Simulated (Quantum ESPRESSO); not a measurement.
## Ni3Sn2S2: parallel and opposed starts

Wanted: the moments of Ni3Sn2S2 and the energy of each order that was tried.

Method: PBE; plane waves with GBRV 1.5 PBE potentials, no spin-orbit coupling, in Quantum ESPRESSO 7.5.

**1. Starting point**

Symmetry: R-3m, No. 166, trigonal system. Conventional cell: a = 5.459 Å, b = 5.459 Å, c = 13.169 Å, α = 90.00°, β = 90.00°, γ = 120.00°. Nearest to Ni lie 2 S at 2.22 Å. Nearest to Sn lie 6 Ni at 2.70 Å and 6 S at 3.22 Å. Nearest to Sn lie 6 Ni at 2.73 Å and 2 S at 2.83 Å. Nearest to S lie 3 Ni at 2.22 Å and 4 Sn at 2.83 to 3.22 Å. Farther neighbours and most contacts between anions are not listed.

The cell comes from the Crystallography Open Database.

**2. Run 1 (ferro +++)**

The signs are those of the starting moments on the seeded atoms, the atoms that are given a moment.

The input, pw.in:

```
&CONTROL
  calculation = 'scf'
  prefix = 'pwscf'
  outdir = './tmp'
  pseudo_dir = './pseudo'
  disk_io = 'nowf'
/
&SYSTEM
  ibrav = 0
  celldm(1) = 8
  nat = 7
  ntyp = 3
  ecutwfc = 40
  ecutrho = 280
  nbnd = 61
  occupations = 'smearing'
  smearing = 'fd'
  degauss = 0.00367493
  nspin = 2
  starting_magnetization(1) = 0.0556
  starting_magnetization(2) = 0
  starting_magnetization(3) = 0
/
&ELECTRONS
  conv_thr = 1.4d-08
  electron_maxstep = 150
  mixing_beta = 0.3
/
ATOMIC_SPECIES
Ni     58.6934 ni_pbe_v1.4.uspp.F.UPF
Sn    118.7100 sn_pbe_v1.4.uspp.F.UPF
S      32.0600 s_pbe_v1.4.uspp.F.UPF
CELL_PARAMETERS alat
   0.6448038326665    0.3722776663536    1.0368775865059
  -0.6448038326665    0.3722776663536    1.0368775865059
   0.0000000000000   -0.7445553327309    1.0368775865059
ATOMIC_POSITIONS crystal
Ni      0.0000000000    0.5000000000    0.5000000000
Ni      0.5000000000    0.0000000000    0.5000000000
Ni      0.5000000000    0.5000000000    0.0000000000
Sn      0.5000000000    0.5000000000    0.5000000000
Sn      0.0000000000    0.0000000000    0.0000000000
S       0.2150000000    0.2150000000    0.2150000000
S       0.7850000000    0.7850000000    0.7850000000
K_POINTS automatic
8 8 8 0 0 0
```

Run with:

```console
> OMP_NUM_THREADS=1 mpirun -n 4 pw.x -nk 4 -in pw.in > pw.out
```

Output:

```text
Program PWSCF v.7.5 starts

     Message from routine setup:
     using ibrav=0 with symmetry is DISCOURAGED, use correct ibrav instead

     K-points division:     npool     =       4
     Subspace diagonalization in iterative solution of the eigenvalue problem:

     G-vector sticks info
     --------------------
     sticks:   dense  smooth     PW     G-vecs:    dense   smooth      PW
     Sum        2033    1155    353                60567    26127    4369

     Using Slab Decomposition

     bravais-lattice index     =            0
     lattice parameter (alat)  =       8.0000  a.u.
     unit-cell volume          =     764.6158 (a.u.)^3
     number of atoms/cell      =            7
     number of atomic types    =            3
     number of electrons       =        94.00
     number of Kohn-Sham states=           61
     kinetic-energy cutoff     =      40.0000  Ry
     charge density cutoff     =     280.0000  Ry
     scf convergence threshold =      1.4E-08
     mixing beta               =       0.3000
     number of iterations used =            8  plain     mixing
     Exchange-correlation=  SLA  PW   PBX  PBC
                           (   1   4   3   4   0   0   0)

     celldm(1)=   8.000000  celldm(2)=   0.000000  celldm(3)=   0.000000
     celldm(4)=   0.000000  celldm(5)=   0.000000  celldm(6)=   0.000000

     crystal axes: (cart. coord. in units of alat)
               a(1) = (   0.644804   0.372278   1.036878 )
               a(2) = (  -0.644804   0.372278   1.036878 )
               a(3) = (   0.000000  -0.744555   1.036878 )

     reciprocal axes: (cart. coord. in units 2 pi/alat)
               b(1) = (  0.775430  0.447695  0.321478 )
               b(2) = ( -0.775430  0.447695  0.321478 )
               b(3) = (  0.000000 -0.895389  0.321478 )

     PseudoPot. # 1 for Ni read from file:
     ni_pbe_v1.4.uspp.F.UPF
     Pseudo is Ultrasoft + core correction, Zval = 18.0
     Generated by new atomic code, or converted to UPF format
     Using radial grid of  865 points,  6 beta functions with:
                l(1) =   0
                l(2) =   0
                l(3) =   1
                l(4) =   1
                l(5) =   2
                l(6) =   2
     Q(r) pseudized with 10 coefficients,  rinner =    0.980   0.980   0.980
                                                       0.980   0.980

     PseudoPot. # 2 for Sn read from file:
     sn_pbe_v1.4.uspp.F.UPF
     Pseudo is Ultrasoft + core correction, Zval = 14.0
     Generated by new atomic code, or converted to UPF format
     Using radial grid of  891 points,  6 beta functions with:
                l(1) =   0
                l(2) =   0
                l(3) =   1
                l(4) =   1
                l(5) =   2
                l(6) =   2
     Q(r) pseudized with  8 coefficients,  rinner =    1.350   1.350   1.350
                                                       1.350   1.350

     PseudoPot. # 3 for S  read from file:
     s_pbe_v1.4.uspp.F.UPF
     Pseudo is Ultrasoft + core correction, Zval =  6.0
     Generated by new atomic code, or converted to UPF format
     Using radial grid of  907 points,  6 beta functions with:
                l(1) =   0
                l(2) =   0
                l(3) =   1
                l(4) =   1
                l(5) =   2
                l(6) =   2
     Q(r) pseudized with  8 coefficients,  rinner =    1.300   1.300   1.300
                                                       1.300   1.300

     atomic species   valence    mass     pseudopotential
     Ni               18.00    58.69340     Ni( 1.00)
     Sn               14.00   118.71000     Sn( 1.00)
     S                 6.00    32.06000     S ( 1.00)

     Starting magnetic structure
     atomic species   magnetization
     Ni              0.056
     Sn              0.000
     S               0.000

     12 Sym. Ops., with inversion, found

   Cartesian axes

     site n.     atom                  positions (alat units)
         1        Ni     tau(   1) = (  -0.3224019  -0.1861388   1.0368776  )
         2        Ni     tau(   2) = (   0.3224019  -0.1861388   1.0368776  )
         3        Ni     tau(   3) = (   0.0000000   0.3722777   1.0368776  )
         4        Sn     tau(   4) = (   0.0000000  -0.0000000   1.5553164  )
         5        Sn     tau(   5) = (   0.0000000   0.0000000   0.0000000  )
         6        S      tau(   6) = (   0.0000000  -0.0000000   0.6687860  )
         7        S      tau(   7) = (  -0.0000000  -0.0000000   2.4418467  )

     number of k points=    65  Fermi-Dirac smearing, width (Ry)=  0.0037
                       cart. coord. in units 2pi/alat
        k(    1) = (   0.0000000   0.0000000   0.0000000), wk =   0.0019531
        k(    2) = (   0.0000000  -0.1119236   0.0401848), wk =   0.0117188
        k(    3) = (   0.0000000  -0.2238473   0.0803695), wk =   0.0117188
        k(    4) = (   0.0000000  -0.3357709   0.1205543), wk =   0.0117188
        k(    5) = (   0.0000000   0.4476945  -0.1607390), wk =   0.0058594
        [... 60 further k-points ...]

     Dense  grid:    60567 G-vectors     FFT dimensions: (  60,  60,  60)

     Smooth grid:    26127 G-vectors     FFT dimensions: (  45,  45,  45)

     Check: negative core charge=   -0.000007
     Generating pointlists ...
     new r_m :   0.2160 (alat units)  1.7276 (a.u.) for type    1
     new r_m :   0.2633 (alat units)  2.1062 (a.u.) for type    2
     new r_m :   0.2160 (alat units)  1.7276 (a.u.) for type    3

     Initial potential from superposition of free atoms

     starting charge      85.9998, renormalised to      94.0000
     Starting wfcs are   65 randomized atomic wfcs

     Self-consistent Calculation

     iteration #  1     ecut=    40.00 Ry     beta= 0.30
     Davidson diagonalization with overlap
     ethr =  1.00E-02,  avg # of iterations =  7.5

     total energy              =   -1347.06731827 Ry
     estimated scf accuracy    <     152.15593989 Ry

     total magnetization       =     0.41 Bohr mag/cell
     absolute magnetization    =     0.48 Bohr mag/cell

     iteration #  2     ecut=    40.00 Ry     beta= 0.30
     Davidson diagonalization with overlap
     ethr =  1.00E-02,  avg # of iterations =  3.3

     total energy              =   -1395.51935016 Ry
     estimated scf accuracy    <      70.40368778 Ry

     total magnetization       =     0.14 Bohr mag/cell
     absolute magnetization    =     0.17 Bohr mag/cell

     iteration #  3     ecut=    40.00 Ry     beta= 0.30
     Davidson diagonalization with overlap
     ethr =  1.00E-02,  avg # of iterations =  2.0

     total energy              =   -1393.72418855 Ry
     estimated scf accuracy    <      14.54796684 Ry

     total magnetization       =     0.10 Bohr mag/cell
     absolute magnetization    =     0.17 Bohr mag/cell

     [... further iterations left out ...]

     iteration # 14     ecut=    40.00 Ry     beta= 0.30
     Davidson diagonalization with overlap
     ethr =  1.02E-07,  avg # of iterations =  1.3

     total energy              =   -1396.69150537 Ry
     estimated scf accuracy    <       0.00000163 Ry

     total magnetization       =     0.01 Bohr mag/cell
     absolute magnetization    =     0.01 Bohr mag/cell

     iteration # 15     ecut=    40.00 Ry     beta= 0.30
     Davidson diagonalization with overlap
     ethr =  1.73E-09,  avg # of iterations =  3.6

     total energy              =   -1396.69150597 Ry
     estimated scf accuracy    <       0.00000113 Ry

     total magnetization       =     0.01 Bohr mag/cell
     absolute magnetization    =     0.01 Bohr mag/cell

     iteration # 16     ecut=    40.00 Ry     beta= 0.30
     Davidson diagonalization with overlap
     ethr =  1.21E-09,  avg # of iterations =  2.0

     total energy              =   -1396.69150674 Ry
     estimated scf accuracy    <       0.00000007 Ry

     total magnetization       =     0.00 Bohr mag/cell
     absolute magnetization    =     0.00 Bohr mag/cell

     iteration # 17     ecut=    40.00 Ry     beta= 0.30
     Davidson diagonalization with overlap
     ethr =  7.46E-11,  avg # of iterations =  4.4

     Magnetic moment per site  (integrated on atomic sphere of radius R)
     atom   1 (R=0.216)  charge= 16.1320  magn=  0.0002
     atom   2 (R=0.216)  charge= 16.1320  magn=  0.0002
     atom   3 (R=0.216)  charge= 16.1320  magn=  0.0002
     atom   4 (R=0.263)  charge= 11.3995  magn=  0.0000
     atom   5 (R=0.263)  charge= 11.4110  magn=  0.0000
     atom   6 (R=0.216)  charge=  3.5679  magn=  0.0001
     atom   7 (R=0.216)  charge=  3.5679  magn=  0.0001

     End of self-consistent calculation

     Number of k-points >= 100: set verbosity='high' to print the bands.

     the Fermi energy is    13.2085 ev

!    total energy              =   -1396.69150696 Ry
     estimated scf accuracy    <       0.00000001 Ry
     smearing contrib. (-TS)   =      -0.00259183 Ry
     internal energy E=F+TS    =   -1396.68891513 Ry

     The total energy is F=E-TS. E is the sum of the following terms:
     one-electron contribution =    -952.81975290 Ry
     hartree contribution      =     533.56443226 Ry
     xc contribution           =    -210.00241736 Ry
     ewald contribution        =    -767.43117712 Ry

     total magnetization       =     0.00 Bohr mag/cell
     absolute magnetization    =     0.00 Bohr mag/cell

     convergence has been achieved in  17 iterations

=------------------------------------------------------------------------------=
   JOB DONE.
=------------------------------------------------------------------------------=
```

It took 5.3 min on 4 MPI ranks of Arm Neoverse V1, shared host; peak memory 0.96 GiB.

Spin moment in the atom's sphere by atom:

| atom | spin moment in the atom's sphere (μB) |
| --- | --- |
| Ni1 | 0.0002 |
| Ni2 | 0.0002 |
| Ni3 | 0.0002 |
| Sn4 | 0.0000 |
| Sn5 | 0.0000 |
| S6 | 0.0001 |
| S7 | 0.0001 |

Numbers from this step:

```
smearing term TS       : 0.03526 eV
magnetization          : 0 μB
absolute magnetization : 0 μB
final state            : non-magnetic
```

(Part 1 of 2 ends here.)

[Logs and program files are shortened in this print: banners, set-up blocks, solver, clock and traceback lines can be left out without a mark of their own.]

[Logs are printed without paths, hosts, clocks, repeated set-up lines and the standing remarks that a program may print on its own settings, such as how far it seeks lower states.]

[Hosts, paths, dates, database ids (printed as entryN), source tags and the programs' standing remarks are cut or masked in the printed files.]

[Where a cell is said to come from a database of computed structures, the database is the Materials Project.]
